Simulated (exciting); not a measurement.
## Electron–core-hole interaction in the Cl L₂,₃ spectrum of HfNCl

How far do the exchange and direct terms reshape the Cl L₂,₃ edge of HfNCl?

Calculated with exciting sodium; X-ray absorption, core-level Bethe-Salpeter equation, exchange and statically screened direct term, Tamm-Dancoff, all-electron LAPW+lo LDA.

Most raw output is cut from this account.

### Step 1. The structure

It takes space group R-3m (No. 166, trigonal). Conventional cell: a = 3.565 Å, b = 3.565 Å, c = 28.569 Å, α = 90.00°, β = 90.00°, γ = 120.00°. Nearest to Hf lie 4 N at 2.11 to 2.15 Å and 3 Cl at 2.74 Å. Cl has 3 Hf at 2.74 Å nearest. Nearest to N lie 4 Hf at 2.11 to 2.15 Å. Farther neighbours and most contacts between anions are not listed.

Coordinates:

```cif
data_structure
_symmetry_space_group_name_H-M 'R-3m:H'
_symmetry_Int_Tables_number 166
_cell_length_a 3.5646
_cell_length_b 3.5646
_cell_length_c 28.5695
_cell_angle_alpha 90.000
_cell_angle_beta 90.000
_cell_angle_gamma 120.000
_cell_volume 314.38
loop_
_atom_site_label
_atom_site_type_symbol
_atom_site_symmetry_multiplicity
_atom_site_Wyckoff_symbol
_atom_site_fract_x
_atom_site_fract_y
_atom_site_fract_z
_atom_site_occupancy
Hf1 Hf 6 c 0.00000 0.00000 0.12124 1
Cl1 Cl 6 c 0.33333 0.66667 0.05807 1
N1 N 6 c 0.00000 0.00000 0.19656 1
```

Differences between curves are given as r.m.s. difference over r.m.s. height.

### Step 2. Ground state

The species files are the program's own, with muffin-tin radii set in the input.

input.xml reads:

```
<input>
  <title>HfNCl</title>
  <structure speciespath="." autormt="false" epslat="1.0e-5">
    <crystal>
      <basevect>3.3680464904 1.9445425478 17.9961600922</basevect>
      <basevect>-3.3680464904 1.9445425478 17.9961600922</basevect>
      <basevect>0.0000000000 -3.8890850957 17.9961600922</basevect>
    </crystal>
    <species speciesfile="Hf.xml" rmt="2.237">
      <atom coord="0.1212365300 0.1212365300 0.1212365300"/>
      <atom coord="0.8787634700 0.8787634700 0.8787634700"/>
    </species>
    <species speciesfile="Cl.xml" rmt="2.300">
      <atom coord="0.3914014500 0.3914014500 0.3914014500"/>
      <atom coord="0.6085985500 0.6085985500 0.6085985500"/>
    </species>
    <species speciesfile="N.xml" rmt="1.622">
      <atom coord="0.1965584600 0.1965584600 0.1965584600"/>
      <atom coord="0.8034415400 0.8034415400 0.8034415400"/>
    </species>
  </structure>
  <groundstate do="fromscratch" xctype="LDA_PW" ngridk="3 3 3" rgkmax="7" gmaxvr="14" nempty="8" swidth="0.001" maxscl="100" epsengy="1e-5"/>
</input>
```

Command:

```sh
OMP_NUM_THREADS=1 mpirun -n 4 exciting
```

Elapsed: 2.7 min, on 4 MPI ranks of Intel Xeon at 2.70GHz, shared host.

The mesh shows a gap of 2.15 eV. Core levels (Dirac, from the valence top):

| atom | level | energy (eV) |
| --- | --- | --- |
| Cl | 1s1/2 | -2734.3 |
| Cl | 2s1/2 | -244.4 |
| Cl | 2p1/2 | -185.4 |
| Cl | 2p3/2 | -183.7 |

### Step 3. A richer basis for the empty states

Each species file gets more local orbitals, built from u and its energy derivative at 0.15 Ha and u at 0.9 Ha.

input.xml is that of step 2.

SPECIES.xml, added lines reads:

```
<lo l="L">  <!-- L = 0, 1, 2, and 3 from Cs on -->
  <wf matchingOrder="0" trialEnergy="0.1500" searchE="false"/>
  <wf matchingOrder="1" trialEnergy="0.1500" searchE="false"/>
  <wf matchingOrder="0" trialEnergy="0.9000" searchE="false"/>
</lo>
```

Command:

```sh
OMP_NUM_THREADS=1 mpirun -n 4 exciting
```

Wall time 2.9 min (4 MPI ranks).

Against the first ground state the total energy moves by -10 meV an atom and the gap by 0.00 eV.

### Step 4. Screening, kernels and BSE for Cl atom 3

The absorber has nearest neighbours 3 Hf at 2.74 Å and 3 N at 3.05 Å (site symmetry 3m).

input.xml: that of step 3 with these lines changed.

```diff
@@ -21,3 +21,19 @@
   </structure>
-  <groundstate do="fromscratch" xctype="LDA_PW" ngridk="3 3 3" rgkmax="7" gmaxvr="14" nempty="8" swidth="0.001" maxscl="100" epsengy="1e-5"/>
+  <groundstate do="skip" xctype="LDA_PW" ngridk="3 3 3" rgkmax="7" gmaxvr="14" nempty="8" swidth="0.001" maxscl="100" epsengy="1e-5"/>
+  <xs xstype="BSE" ngridk="2 2 2" ngridq="2 2 2" vkloff="0.097 0.273 0.493" rgkmax="7" nempty="50" gqmax="3" lmaxapwwf="5" lmaxemat="3" broad="0.01654" tevout="true">
+    <energywindow intv="6.389 8.068" points="456"/>
+    <screening screentype="full" nempty="77"/>
+    <BSE xas="true" xasspecies="2" xasatom="1" xasedge="L23" bsetype="singlet" nstlxas="1 46"/>
+    <qpointset>
+      <qpoint>0 0 0</qpoint>
+    </qpointset>
+    <plan>
+      <doonly task="xsgeneigvec"/>
+      <doonly task="writepmatxs"/>
+      <doonly task="scrgeneigvec"/>
+      <doonly task="scrwritepmat"/>
+      <doonly task="screen"/>
+      <doonly task="scrcoulint"/>
+    </plan>
+  </xs>
 </input>
```

input.xml for the exchange start (cutoff and plan only) reads:

```
  gqmax="2.5"
  <plan>
    <doonly task="exccoulint"/>
  </plan>
```

input.xml for the last start (plan only) reads:

```
  <plan>
    <doonly task="bse"/>
  </plan>
```

Command:

```sh
OMP_NUM_THREADS=1 mpirun -n 4 exciting
OMP_NUM_THREADS=1 mpirun -n 4 exciting
OMP_NUM_THREADS=4 exciting
```

Run time: 21 min. Hardware: 4 MPI ranks.

Wall time by task: xsgeneigvec 19 s, writepmatxs 12 s, scrgeneigvec 11 s, scrwritepmat 11 s, screen 6.6 min, scrcoulint 6 min, exccoulint 7.7 min, bse 13 s.

The Cl L₂,₃ spectrum of Cl atom 3 (energy from the Kohn–Sham onset, core level to the lowest empty state found on the meshes used, 185.85 eV; the ground-state mesh sets it, and the shifted mesh has its lowest transition 0.30 eV above it; Im ε scaled to the maximum of the singlet run; cut below the end of the band set):

| E (eV) | isotropic | ε ⊥ c | ε ∥ c |
| --- | --- | --- | --- |
| -3.0 | 0.02 | 0.02 | 0.02 |
| -2.5 | 0.03 | 0.03 | 0.03 |
| -2.0 | 0.03 | 0.03 | 0.03 |
| -1.5 | 0.05 | 0.05 | 0.05 |
| -1.0 | 0.07 | 0.07 | 0.07 |
| -0.5 | 0.13 | 0.12 | 0.14 |
| 0.0 | 0.19 | 0.19 | 0.19 |
| 0.5 | 0.24 | 0.24 | 0.24 |
| 1.0 | 0.29 | 0.30 | 0.28 |
| 1.5 | 0.32 | 0.31 | 0.32 |
| 2.0 | 0.31 | 0.30 | 0.33 |
| 2.5 | 0.34 | 0.34 | 0.35 |
| 3.0 | 0.36 | 0.35 | 0.37 |
| 3.5 | 0.32 | 0.32 | 0.32 |
| 4.0 | 0.36 | 0.37 | 0.35 |
| 4.5 | 0.50 | 0.50 | 0.50 |
| 5.0 | 0.58 | 0.60 | 0.54 |
| 5.5 | 0.72 | 0.77 | 0.62 |
| 6.0 | 0.83 | 0.84 | 0.81 |
| 6.5 | 0.83 | 0.83 | 0.85 |
| 7.0 | 0.83 | 0.81 | 0.88 |
| 7.5 | 0.91 | 0.90 | 0.94 |
| 8.0 | 0.96 | 0.97 | 0.95 |
| 8.5 | 0.85 | 0.84 | 0.86 |
| 9.0 | 0.85 | 0.81 | 0.93 |
| 9.5 | 0.88 | 0.86 | 0.94 |
| 10.0 | 0.98 | 0.97 | 0.98 |
| 10.5 | 0.98 | 1.00 | 0.93 |
| 11.0 | 0.86 | 0.89 | 0.81 |
| 11.5 | 0.80 | 0.81 | 0.78 |
| 12.0 | 0.85 | 0.85 | 0.85 |
| 12.5 | 0.83 | 0.83 | 0.84 |
| 13.0 | 0.75 | 0.74 | 0.76 |
| 13.5 | 0.69 | 0.70 | 0.68 |
| 14.0 | 0.73 | 0.76 | 0.68 |
| 14.5 | 0.80 | 0.80 | 0.80 |
| 15.0 | 0.70 | 0.66 | 0.79 |
| 15.5 | 0.66 | 0.61 | 0.76 |
| 16.0 | 0.67 | 0.66 | 0.70 |
| 16.5 | 0.68 | 0.70 | 0.65 |
| 17.0 | 0.64 | 0.66 | 0.61 |
| 17.5 | 0.63 | 0.67 | 0.56 |
| 18.0 | 0.66 | 0.70 | 0.57 |
| 18.5 | 0.66 | 0.70 | 0.57 |
| 19.0 | 0.61 | 0.63 | 0.56 |
| 19.5 | 0.54 | 0.55 | 0.51 |
| 20.0 | 0.52 | 0.52 | 0.51 |
| 20.5 | 0.52 | 0.51 | 0.54 |

Maxima (height): 6.2 eV (0.86), 7.9 eV (0.97), 10.2 eV (1.00), 11.9 eV (0.85), 14.3 eV (0.80), 16.3 eV (0.69) and 17.9 eV (0.66); 1 lower ones aren't listed.

The Hamiltonian has 2208 rows. The lowest groups of eigenvalues and the brightest ones, on the scale above (the program counts from the shifted mesh's onset, 0.30 eV higher). Core spinors bring spin-forbidden partners, so dark means forbidden by spin or by symmetry, and the shifted mesh splits states that symmetry would keep together:

| energy (eV) | states within 10 meV | relative strength |
| --- | --- | --- |
| -1.265 | 4 | 0.053 |
| -0.429 | 4 | 0.23 |
| -0.276 | 4 | 0.060 |
| -0.221 | 4 | 0.15 |
| -0.156 | 4 | 0.08 |
| 0.014 | 4 | 0.17 |
| 5.515 | 6 | 0.64 |
| 6.131 | 4 | 1.00 |
| 7.827 | 2 | 0.67 |
| 8.062 | 4 | 0.91 |
| 8.886 | 6 | 0.66 |
| 9.111 | 6 | 0.66 |
| 12.391 | 6 | 0.76 |

### Step 5. Independent particles

input.xml: that of step 4 with these lines changed.

```diff
@@ -25,3 +25,3 @@
     <screening screentype="full" nempty="77"/>
-    <BSE xas="true" xasspecies="2" xasatom="1" xasedge="L23" bsetype="singlet" nstlxas="1 46"/>
+    <BSE xas="true" xasspecies="2" xasatom="1" xasedge="L23" bsetype="IP" nstlxas="1 46"/>
     <qpointset>
@@ -30,8 +30,3 @@
     <plan>
-      <doonly task="xsgeneigvec"/>
-      <doonly task="writepmatxs"/>
-      <doonly task="scrgeneigvec"/>
-      <doonly task="scrwritepmat"/>
-      <doonly task="screen"/>
-      <doonly task="scrcoulint"/>
+      <doonly task="bse"/>
     </plan>
```

Command:

```sh
OMP_NUM_THREADS=4 exciting
```

Elapsed: 4.5 s, on 4 threads.

Maxima (height): 13.1 eV (0.88), 15.9 eV (0.92), 16.8 eV (0.87), 17.7 eV (0.89) and 19.6 eV (0.85); 3 lower ones aren't listed. Against the singlet run the r.m.s. difference is 47 %. Moving the earlier curve by +5.5 eV leaves 14 %. The highest maximum lies at 15.9 eV (0.92), against 10.2 eV (1.00).

### Step 6. Exchange alone

input.xml: that of step 5 with these lines changed.

```diff
@@ -25,3 +25,3 @@
     <screening screentype="full" nempty="77"/>
-    <BSE xas="true" xasspecies="2" xasatom="1" xasedge="L23" bsetype="IP" nstlxas="1 46"/>
+    <BSE xas="true" xasspecies="2" xasatom="1" xasedge="L23" bsetype="RPA" nstlxas="1 46"/>
     <qpointset>
```

Command:

```sh
OMP_NUM_THREADS=4 exciting
```

Elapsed: 12 s, on 4 threads.

Maxima (height): 13.1 eV (0.84), 15.9 eV (0.90), 16.8 eV (0.86), 17.7 eV (0.89) and 19.6 eV (0.87); 3 lower ones aren't listed; the curve is highest at the end of the window. The spectrum differs from the independent-particle run by 4 % r.m.s.

### Step 7. From independent particles to the full kernel

| level | curve passes 0.15 (eV) | highest maximum (eV) | its height |
| --- | --- | --- | --- |
| IP | 3.1 | 15.9 | 0.92 |
| RPA | 3.2 | 15.9 | 0.90 |
| singlet | -0.3 | 10.2 | 1.00 |

| E (eV) | IP | RPA | singlet |
| --- | --- | --- | --- |
| -3.0 | 0.01 | 0.01 | 0.02 |
| -2.0 | 0.01 | 0.01 | 0.03 |
| -1.0 | 0.01 | 0.01 | 0.07 |
| 0.0 | 0.02 | 0.02 | 0.19 |
| 1.0 | 0.04 | 0.03 | 0.29 |
| 2.0 | 0.07 | 0.07 | 0.31 |
| 3.0 | 0.14 | 0.13 | 0.36 |
| 4.0 | 0.18 | 0.17 | 0.36 |
| 5.0 | 0.21 | 0.20 | 0.58 |
| 6.0 | 0.24 | 0.22 | 0.83 |
| 7.0 | 0.27 | 0.25 | 0.83 |
| 8.0 | 0.37 | 0.34 | 0.96 |
| 9.0 | 0.43 | 0.40 | 0.85 |
| 10.0 | 0.57 | 0.53 | 0.98 |
| 11.0 | 0.64 | 0.60 | 0.86 |
| 12.0 | 0.74 | 0.69 | 0.85 |
| 13.0 | 0.87 | 0.83 | 0.75 |
| 14.0 | 0.83 | 0.81 | 0.73 |
| 15.0 | 0.79 | 0.77 | 0.70 |
| 16.0 | 0.91 | 0.89 | 0.67 |
| 17.0 | 0.86 | 0.86 | 0.64 |
| 18.0 | 0.87 | 0.88 | 0.66 |
| 19.0 | 0.78 | 0.79 | 0.61 |
| 20.0 | 0.83 | 0.85 | 0.52 |

### Step 8. Outcome

* absorber and edge: Cl L₂,₃, atom 3
* surroundings: nearest neighbours 3 Hf at 2.74 Å and 3 N at 3.05 Å (site symmetry 3m)
* first bright state: -1.26 eV from the Kohn–Sham onset, on this mesh
* highest maximum: 10.2 eV
* cost of the BSE run: 21 min on 4 MPI ranks of Intel Xeon at 2.70GHz, shared host; the last task ran on as many threads

Is a core exciton bound? Yes on this mesh: the first bright state (over 5 % of the brightest) lies at -1.26 eV from the Kohn–Sham onset and at -1.57 eV from the lowest bare transition of its own mesh. Exchange alone changes the independent-particle spectrum by 4 % r.m.s. Binding energies aren't converged on 8 k points, and fine structure above the first lines is partly noise of the mesh. Exchange and the short-range direct term aren't converged in the kernel cutoff. The zero comes from the unshifted 3×3×3 ground-state mesh; it is exact only where the band minimum lies on that mesh. The conduction states carry no spin here, so the exchange coupling to the spinor core hole is only partly held. The Kohn–Sham onset, 186 eV, is no photon energy: the scale needs a rigid shift. No quasiparticle correction widens the gap or stretches the bands. Vibrations and energy-dependent lifetimes are left out. The structure is a Materials Project entry, computed there, and may be a hypothetical form.

[Logs are printed without paths, hosts, clocks, repeated set-up lines and the standing remarks that a program may print on its own settings, such as how far it seeks lower states.]

[Hosts, paths, dates, database ids (printed as entryN), source tags and the programs' standing remarks are cut or masked in the printed files.]
